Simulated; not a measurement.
# Where V_Be (site 1) puts its levels in the gap of Be3N2 (P6_3/mmc)

Wanted: the transition levels of a vacancy in Be3N2 (P6_3/mmc), from a cell of 120 host atoms with 1 Be taken out.

Main program and level: unnamed code; place-levels on PBEsol runs: charge-transition levels and formation energies with image-charge correction and potential alignment at the atomic sites.

### 1. Set-up

The cell holds 119 atoms: 71 Be and 48 N. Cell: a = 9.829 Å, b = 9.829 Å, c = 9.710 Å, α = 90.0°, β = 90.0°, γ = 120.0°. It derives from Be3N2 (space group P6_3/mmc). Nearest the centre at fractional (0.500, 0.667, 0.578): N117 at 1.67 Å, N111 at 1.81 Å, N54 at 1.81 Å, N112 at 1.81 Å, Be100 at 2.23 Å, Be42 at 2.23 Å, Be99 at 2.23 Å, Be105 at 2.34 Å.

Screening for the image-charge correction: ε∞ = (4.54, 4.54, 5.47), ε0 = (11.71, 11.71, 32.82), from a response run on this crystal (DFPT, PBEsol) at that run's own cell.

The cell's shortest repeat is 9.7 Å.

### 2. Charge states

Levels follow from differences of total energies between charge states, each relaxed by itself.

Random displacements of about 0.05 Å break the site symmetry at the start, so that the relaxation can reach a distorted minimum if there is one. Forces are taken at one point at (¼, ¼, ¼). The cell holds 2 electrons more than the neutral one, with a uniform background that keeps it neutral on the whole.

The sampling was tested on the host first: at the k-points planned (1x1x1 shifted 0.25 0.25 0.25) its energy lies -0.001 eV an atom from the dense-mesh value, under the bound of 0.02 eV set for this test; that bounds the host's error, not the defect's.

One of the inputs; charge, spin and start change from state to state.

qm2.relax/input.yaml reads:

```yaml
crystal:
  lattice:
    - [4.25594168, 2.45716908, 0.0]
    - [-4.25594168, 2.45716908, 0.0]
    - [0.0, 0.0, 9.71005664]
  atoms:
    - { symbol: Be, position: [0.0, 0.66666667, 0.07824696] }
    - { symbol: Be, position: [0.33333333, 0.33333333, 0.07824696] }
    - { symbol: Be, position: [0.66666667, 0.0, 0.07824696] }
    - { symbol: Be, position: [0.0, 0.33333333, 0.57824696] }
    - { symbol: Be, position: [0.33333333, 0.0, 0.57824696] }
    - { symbol: Be, position: [0.66666667, 0.66666667, 0.57824696] }
    - { symbol: Be, position: [0.0, 0.33333333, 0.92175304] }
    - { symbol: Be, position: [0.33333333, 0.0, 0.92175304] }
    - { symbol: Be, position: [0.66666667, 0.66666667, 0.92175304] }
    - { symbol: Be, position: [0.0, 0.66666667, 0.42175304] }
    - { symbol: Be, position: [0.33333333, 0.33333333, 0.42175304] }
    - { symbol: Be, position: [0.66666667, 0.0, 0.42175304] }
    - { symbol: Be, position: [0.0, 0.0, 0.25] }
    - { symbol: Be, position: [0.33333333, 0.66666667, 0.25] }
    - { symbol: Be, position: [0.66666667, 0.33333333, 0.25] }
    - { symbol: Be, position: [0.0, 0.0, 0.75] }
    - { symbol: Be, position: [0.33333333, 0.66666667, 0.75] }
    - { symbol: Be, position: [0.66666667, 0.33333333, 0.75] }
    - { symbol: "N", position: [0.0, 0.0, 0.0] }
    - { symbol: "N", position: [0.33333333, 0.66666667, 0.0] }
    - { symbol: "N", position: [0.66666667, 0.33333333, 0.0] }
    - { symbol: "N", position: [0.0, 0.0, 0.5] }
    - { symbol: "N", position: [0.33333333, 0.66666667, 0.5] }
    - { symbol: "N", position: [0.66666667, 0.33333333, 0.5] }
    - { symbol: "N", position: [0.0, 0.66666667, 0.25] }
    - { symbol: "N", position: [0.33333333, 0.33333333, 0.25] }
    - { symbol: "N", position: [0.66666667, 0.0, 0.25] }
    - { symbol: "N", position: [0.0, 0.33333333, 0.75] }
    - { symbol: "N", position: [0.33333333, 0.0, 0.75] }
    - { symbol: "N", position: [0.66666667, 0.66666667, 0.75] }
  supercell: [2, 2, 1]
  defects: [{ vacancy: 93 }]
total_charge: -2
basis:
  ecutwfc: 420
  xc_grid: 2
hamiltonian:
  xc: pbesol
kpoints:
  mp_grid: { grid: [1, 1, 1], shift: [0.25, 0.25, 0.25] }
scf:
  occupations: { method: fixed }
  max_iter: 60
output:
  forces: true
  charged_corrections:
    epsilon: [4.54, 4.54, 5.47]
    static_epsilon: [11.71, 11.71, 32.82]
relax:
  f_tol: 0.02
  max_steps: 80
  random_displacement: { amplitude: 0.05, seed: 6050 }
checkpoint:
  write: "../qm2.relax.run"
  compress: false
  write_wavefunctions: true
  write_every: 100000
```

Run with:

```console
$ dft run input.yaml --threads 4 --pin off --max-ram 7536MiB --backend cpu --events-out ev --progress --plain --runs-dir out
```

The relaxed structure is kept and the sampling changed to a 2×2×2 shifted mesh.

The run of this state that the levels use, under PBEsol:

qm2.point/input.yaml reads:

```yaml
crystal:
  checkpoint: "../qm2.relax.run"
  host: checkpoint
total_charge: -2
basis:
  ecutwfc: 420
  xc_grid: 2
hamiltonian:
  xc: pbesol
kpoints:
  mp_grid: { grid: [2, 2, 2], shift: [0.5, 0.5, 0.5] }
scf:
  occupations: { method: fermi_dirac, width: 0.01 }
  max_iter: 60
output:
  forces: true
  eigenvalues: true
  charged_corrections:
    epsilon: [4.54, 4.54, 5.47]
    static_epsilon: [11.71, 11.71, 32.82]
    defect_position: [0.5, 0.666667, 0.578247]
  eigenstates: { localisation: true }
  populations: true
checkpoint:
  read: "../qm2.relax.run"
  write: "../qm2.point.run"
  compress: false
  write_wavefunctions: false
  write_every: 100000
```

Relaxations under PBEsol at one point at (¼, ¼, ¼); times on 4 threads of Arm Neoverse V1, shared host:

| charge | moment (μB) | occupations | outcome | steps | largest displacement against the far atoms (Å) | time |
| --- | --- | --- | --- | --- | --- | --- |
| −2 | 0 | fixed | converged | 5 | 0.25 | 78 s |
| −1 | 1 | fixed | converged | 10 | 0.39 | 5.5 min |
| 0 | 0 | fixed | not converged | - | - | 49 s |
| 0 | 0 | fermi-dirac | converged | 11 | 0.42 | 2.9 min |
| 0 | 2 | fixed | converged | 14 | 0.48 | 8.1 min |
| +1 | 1 | fixed | converged | 13 | 0.50 | 9.5 min |
| +1 | 3 | fixed | converged | 19 | 0.49 | 10 min |

Single points under PBEsol at a 2×2×2 shifted mesh; times on 4 threads of Arm Neoverse V1, shared host:

| charge | moment (μB) | occupations | outcome | time |
| --- | --- | --- | --- | --- |
| −2 | 0 | fermi-dirac | converged | 2.3 min |
| −1 | 1 | fermi-dirac | converged | 4.5 min |
| 0 | 0 | fermi-dirac | converged | 2.3 min |
| 0 | 2 | fermi-dirac | converged | 5.2 min |
| +1 | 1 | fermi-dirac | converged | 5.5 min |
| +1 | 3 | fermi-dirac | converged | 5 min |

Distances (Å) from the ideal centre to the nearest atoms after relaxation with PBEsol:

| charge | moment (μB) | 1. | 2. | 3. | 4. | 5. | 6. |
| --- | --- | --- | --- | --- | --- | --- | --- |
| −2 | 0 | N 1.77 | N 1.91 | N 1.92 | N 1.93 | Be 2.05 | Be 2.05 |
| −1 | 1 | N 1.78 | N 1.88 | N 1.88 | N 1.89 | Be 2.02 | Be 2.02 |
| 0 | 0 | N 1.77 | N 1.86 | N 1.87 | N 1.88 | Be 1.99 | Be 2.00 |
| 0 | 2 | N 1.79 | N 1.86 | N 1.87 | N 1.87 | Be 1.95 | Be 2.01 |
| +1 | 1 | N 1.79 | N 1.86 | N 1.86 | N 1.86 | Be 1.94 | Be 1.99 |
| +1 | 3 | N 1.80 | N 1.85 | N 1.86 | N 1.86 | Be 1.95 | Be 1.98 |

### 3. Levels against the band edges, PBEsol

A charged cell interacts with its images and the background, and its potential has another zero than the host's. place-levels removes the first by a point-charge model, screened by the static dielectric constant since the ions have relaxed around the charge, and the second by comparing potentials at atoms far from the defect.

The host is a run of the defect-free crystal in the same cutoffs, grids and k-points, so that basis and sampling errors cancel in part in the differences. Its band edges come from a run of the primitive cell that searches the zone for them. The host is run in a cell of 30 atoms on a matching mesh. Chemical potentials are energies per atom of Be (hcp), run with the same functional and cutoff.

levels.point.yaml reads:

```yaml
host:
  run: host.point.run
  levels_from: { run: edges.point.run }
states: [qm2.point.run, qm1_M1.point.run, q0.point.run, q0_M2.point.run, qp1_M1.point.run, qp1_M3.point.run]
geometry_from:
  qm2.point.run: qm2.relax.run
  qm1_M1.point.run: qm1_M1.relax.run
  q0.point.run: q0.relax_smeared.run
  q0_M2.point.run: q0_M2.relax.run
  qp1_M1.point.run: qp1_M1.relax.run
  qp1_M3.point.run: qp1_M3.relax.run
  host.point.run: host.relax.run
chemical_potentials:
  Be:
    energy: -90.352386
    dataset: <sha256 of the dataset>
epsilon: [4.54, 4.54, 5.47]
static_epsilon: [11.71, 11.71, 32.82]
vertical:
  - { from: qm2.point.run, to: qm2.point_neutral.run }
  - { from: qm1_M1.point.run, to: qm1_M1.point_neutral.run }
  - { from: qp1_M1.point.run, to: qp1_M1.point_neutral.run }
  - { from: qp1_M3.point.run, to: qp1_M3.point_neutral.run }
```

Run with:

```console
$ dft place-levels levels.point.yaml -- --threads 4 --pin off --max-ram 7536MiB
```

Numbers of over 12 decimals in the logs are rounded to 6 here.

What it wrote:

```text
[... repeated set-up lines and file paths are left out, and long positions are rounded to six places ...]
(+1/0) 0.005 eV beneath the valence edge (-0.228 eV without the band-filling correction), in the valence band; not on the lower envelope
(0/-1) 0.009 eV beneath the valence edge, in the valence band; not on the lower envelope
(-1/-2) 0.242 eV above the valence edge, 3.006 eV under the conduction edge
(+1/-1) 0.007 eV beneath the valence edge (-0.118 eV without the band-filling correction), in the valence band: charges between them are lowest nowhere
formation energy of charge +1: +4.936 eV with the Fermi level at the valence edge
formation energy of charge 0: +4.931 eV with the Fermi level at the valence edge
formation energy of charge -1: +4.922 eV with the Fermi level at the valence edge
formation energy of charge -2: +5.164 eV with the Fermi level at the valence edge
vertical -2 to 0: no energy, since no alignment is typed
  the change from vertical[0].from (qm2.point.run) to vertical[0].to (qm2.point_neutral.run): by its potential at epsilon [4.54, 4.54, 5.47] it stands at 0.500 0.667 0.701, with an rms radius of about 5.3 Å (3.0 3.0 3.2 Å across the planes of the cell's [...]
vertical -1 to 0: no energy, since no alignment is typed
  the change from vertical[1].from (qm1_M1.point.run) to vertical[1].to (qm1_M1.point_neutral.run): by its potential at epsilon [4.54, 4.54, 5.47] it stands at 0.471 0.638 0.602, with an rms radius of about 6.5 Å (3.8 3.9 3.6 Å across the planes of the cell's [...]
vertical +1 to 0: no energy, since no alignment is typed
  the change from vertical[2].from (qp1_M1.point.run) to vertical[2].to (qp1_M1.point_neutral.run): by its potential at epsilon [4.54, 4.54, 5.47] it stands at 0.500 0.667 0.672, with an rms radius of about 5.2 Å (2.8 2.8 3.3 Å across the planes of the cell's [...]
vertical +1 to 0: no energy, since no alignment is typed
  the change from vertical[3].from (qp1_M3.point.run) to vertical[3].to (qp1_M3.point_neutral.run): by its potential at epsilon [4.54, 4.54, 5.47] it stands at 0.499 0.668 0.271, with an rms radius of about 4.8 Å (2.6 2.6 3.2 Å across the planes of the cell's [...]
  edges by pbesol of host.levels_from (edges.point.run), its mesh sampled to repeats of 29.13 Å (the valence edge +0.143 eV and the conduction edge -0.627 eV from those of the host's own run), gap 3.247 eV; the host is sampled to repeats of 19.66 Å
  the defect's cells are sampled to repeats of 19.66 Å, like sampling
  charge +1: -24719.1066 eV with its correction of -0.119 eV, at epsilon [11.71, 11.71, 32.82], aligned at sites: -0.2432 eV, mean over 48 atomic sites at or beyond 4.86 Å from the defect at [0.5000, 0.6667, 0.5782], with +0.000000 for the charge's moments [...]
  states[4] (qp1_M1.point.run): levels filled in part (TS 0.006 eV): its energy is of no whole electron's
  charge 0: +0.000 eV for its dipole among its images, +0.000 omitted
  states[2] (q0.point.run): levels filled in part (TS 0.016 eV): its energy is of no whole electron's
  charge -1: -24703.4338 eV with its correction of +0.264 eV, at epsilon [11.71, 11.71, 32.82], aligned at sites: -0.1399 eV, mean over 48 atomic sites at or beyond 4.86 Å from the defect at [0.5000, 0.6667, 0.5782], with +0.000000 for the charge's moments [...]
  states[1] (qm1_M1.point.run): levels filled in part (TS 0.006 eV): its energy is of no whole electron's
  charge -2: -24695.2372 eV with its correction of +0.706 eV, at epsilon [11.71, 11.71, 32.82], aligned at sites: -0.1044 eV, mean over 48 atomic sites at or beyond 4.86 Å from the defect at [0.5000, 0.6667, 0.5782], with +0.000000 for the charge's moments [...]
  charge +1: states[5] (qp1_M3.point.run) stands 0.183 eV higher, with a moment of 3.00 μB against 1.00
  states[5] (qp1_M3.point.run): levels filled in part (TS 0.005 eV): its energy is of no whole electron's
  charge 0: states[3] (q0_M2.point.run) stands 0.033 eV higher, with a moment of 2.00 μB against 0.00
  of states[4] (qp1_M1.point.run): it parts from the run at its places by a charge that spreads by about 3.3 Å along one vector (1.7 Å or more is wide), by its potential at epsilon [4.54, 4.54, 5.47], taken for that of held ions (one typed too small widens [...]
  of states[2] (q0.point.run): its sublattices stand up to 0.0265 Å off the host's, which by the two runs' forces adds about +0.02 eV to its energy against the host's, and moves the band edges: relax the crystal first, and build the cells on it; [...]
  of states[1] (qm1_M1.point.run): how wide its charge is, is not read beside other atoms or cores, and a band state would take no correction. [...]
  of states[0] (qm2.point.run): it parts from the run at its places by a charge that spreads by about 3 Å along one vector (1.5 Å or more is wide), by its potential at epsilon [4.54, 4.54, 5.47], taken for that of held ions (one typed too small widens it), [...]
  of states[5] (qp1_M3.point.run): it parts from the run at its places by a charge that spreads by about 3.2 Å along one vector (1.7 Å or more is wide), by its potential at epsilon [4.54, 4.54, 5.47], taken for that of held ions (one typed too small widens [...]
  of states[3] (q0_M2.point.run): its displacements don't fall off away from the defect: farther atoms stand 0.034 Å off the host's places. [...]
  of vertical[0].from (qm2.point.run): it parts from the run at its places by a charge that spreads by about 3 Å along one vector (1.5 Å or more is wide), by its potential at epsilon [4.54, 4.54, 5.47], taken for that of held ions (one typed too small widens [...]
  vertical[0].to (qm2.point_neutral.run): levels filled in part (TS 0.014 eV): its energy is of no whole electron's
  vertical[1].from (qm1_M1.point.run): levels filled in part (TS 0.006 eV): its energy is of no whole electron's
  of vertical[1].from (qm1_M1.point.run): its displacements don't fall off away from the defect: farther atoms stand 0.031 Å off the host's places. [...]
  vertical[1].to (qm1_M1.point_neutral.run): levels filled in part (TS 0.014 eV): its energy is of no whole electron's
  of vertical[1].to (qm1_M1.point_neutral.run): its displacements don't fall off away from the defect: farther atoms stand 0.031 Å off the host's places. [...]
  vertical[2].from (qp1_M1.point.run): levels filled in part (TS 0.006 eV): its energy is of no whole electron's
  of vertical[2].from (qp1_M1.point.run): its displacements don't fall off away from the defect: farther atoms stand 0.041 Å off the host's places. [...]
  vertical[2].to (qp1_M1.point_neutral.run): levels filled in part (TS 0.011 eV): its energy is of no whole electron's
  of vertical[2].to (qp1_M1.point_neutral.run): its displacements don't fall off away from the defect: farther atoms stand 0.041 Å off the host's places. [...]
  vertical[3].from (qp1_M3.point.run): levels filled in part (TS 0.005 eV): its energy is of no whole electron's
  of vertical[3].from (qp1_M3.point.run): its displacements don't fall off away from the defect: farther atoms stand 0.037 Å off the host's places. [...]
  vertical[3].to (qp1_M3.point_neutral.run): levels filled in part (TS 0.011 eV): its energy is of no whole electron's
  of vertical[3].to (qp1_M3.point_neutral.run): its displacements don't fall off away from the defect: farther atoms stand 0.037 Å off the host's places. [...]
```

The job ended after 0.97 s (4 threads of Arm Neoverse V1, shared host).

Under PBEsol the gap is 3.25 eV, (+1/0) -0.01 (outside the gap) (with band filling), (0/−1) -0.01 (outside the gap), (−1/−2) 0.24 eV.

Levels between the charges placed, in eV above the valence top:

|  | gap (eV) | (+1/0) | (0/−1) | (−1/−2) |
| --- | --- | --- | --- | --- |
| PBEsol | 3.25 | -0.01 | -0.01 | 0.24 |

Corrections by state:

| charge | moment (μB) | image terms and alignment (eV) | band filling (eV) | ε used | over the lowest of its charge, as the program ranks them, band filling apart (eV) |
| --- | --- | --- | --- | --- | --- |
| +1 | 1.0 | -0.119 | -0.223 | principal values (11.71, 11.71, 32.82) | 0.000 |
| 0 | 0.0 | 0.000 | - | - | 0.000 |
| −1 | 1.0 | 0.264 | - | principal values (11.71, 11.71, 32.82) | 0.000 |
| −2 | 0.0 | 0.706 | - | principal values (11.71, 11.71, 32.82) | 0.000 |
| +1 | 3.0 | -0.121 | - | principal values (11.71, 11.71, 32.82) | 0.183 |
| 0 | 2.0 | 0.000 | - | - | 0.033 |

The charged structures listed were also run neutral, and place-levels reads from each pair, by the potential or the spins, how wide the charge is by which they differ; that can be the carrier of either run.

| charge | rms radius (Å) | spread where it is widest against the cell (Å) | wide from (Å) | reading |
| --- | --- | --- | --- | --- |
| +1 | 5.2 | 3.31 | 1.68 | wide |
| −1 | 6.5 | 3.86 | 1.47 | wide |
| −2 | 5.3 | 2.98 | 1.47 | wide |

The neutral runs of these pairs need not share the spin of the lowest neutral state, and very wide values only mean spread over the cell.

From the program's caveats on the states, each cut to its opening words:

- charge +1 (1 μB): it parts from the run at its places by a charge that spreads by about 3.3 Å along one vector (1.7 Å or more is wide), by its potential at epsilon [4.54, 4.54, [...]
- charge +1 (1 μB): a band-filling correction moves a carrier to the host's band edge, which changes its energy by -0.223 eV
- charge +1 (1 μB): the host's ions (past the first shell or, of a walk that freed a part, those that it held) aren't shown at rest: they stand up to 0.498 Å off their sites, 3.66 [...]
- charge +1 (1 μB): its sublattices stand up to 0.0358 Å off the host's, which by the two runs' forces adds about +0.02 eV to its energy against the host's, and moves the band [...]
- charge +1 (1 μB): its displacements don't fall off away from the defect: farther atoms stand 0.041 Å off the host's places
- charge +1 (1 μB), 0 (2 μB): its moments are held at its close (magnetization.spin_locking), by a field of 0.019 eV a Bohr magneton, and its energy and levels are of the state that this [...]
- charge 0: its sublattices stand up to 0.0265 Å off the host's, which by the two runs' forces adds about +0.02 eV to its energy against the host's, and moves the band [...]
- charge 0: its displacements don't fall off away from the defect: farther atoms stand 0.035 Å off the host's places
- charge −1 (1 μB): how wide its charge is, is not read beside other atoms or cores, and a band state would take no correction
- charge −1 (1 μB): its displacements don't fall off away from the defect: farther atoms stand 0.031 Å off the host's places
- charge −2: it parts from the run at its places by a charge that spreads by about 3 Å along one vector (1.5 Å or more is wide), by its potential at epsilon [4.54, 4.54, [...]
- charge +1 (3 μB): it parts from the run at its places by a charge that spreads by about 3.2 Å along one vector (1.7 Å or more is wide), by its potential at epsilon [4.54, 4.54, [...]
- charge +1 (3 μB): the host's ions (past the first shell or, of a walk that freed a part, those that it held) aren't shown at rest: they stand up to 0.490 Å off their sites, 3.70 [...]
- charge +1 (3 μB): the far atoms show a dipole or second moment of the defect's charge, for which the correction takes or leaves out 3.059 eV: further moments aren't read, and [...]

The host's formation energy from the elements is -1.122 eV per atom; it sets how far the chemical potentials can move.

Limit set by the element alone; other compounds of these elements are not counted. Chemical potentials from the elements' reference states: Be 0.00 eV, N -2.81 eV. Formation energy by charge state (Be-rich; gap 3.25 eV):

| charge | at valence top (eV) | at conduction bottom (eV) | correction included (eV) |
| --- | --- | --- | --- |
| +1 | 4.94 | 8.18 | -0.34 |
| 0 | 4.93 | 4.93 | 0.00 |
| −1 | 4.92 | 1.67 | 0.26 |
| −2 | 5.16 | -1.33 | 0.71 |

Fermi level (eV), lowest formation energy (eV) and a bar from the least value:
```
     0.00       4.92 ##############################
     0.29       4.57 ############################
     0.59       3.98 #########################
     0.88       3.39 #######################
     1.18       2.80 ####################
     1.47       2.21 #################
     1.77       1.62 ##############
     2.07       1.03 ###########
     2.36       0.44 ########
     2.66      -0.15 ######
     2.95      -0.74 ###
     3.25      -1.33
```

(Continued in part 2 of 2.)

[Logs are printed without paths, hosts, clocks, repeated set-up lines and the standing remarks that a program may print on its own settings, such as how far it seeks lower states.]

[Hosts, paths, dates, database ids (printed as entryN), source tags and the programs' standing remarks are cut or masked in the printed files.]

[Where a table of states has a column of steps, it counts the stored structures, which are thinned; the runs took as many ionic steps or more.]

[A defect's name tells the site on which it was built; relaxed atoms can leave that site.]

[For some hosts the program warned that the k-mesh of the response run may be too coarse for force constants and the static dielectric constant; such warnings are not shown here.]
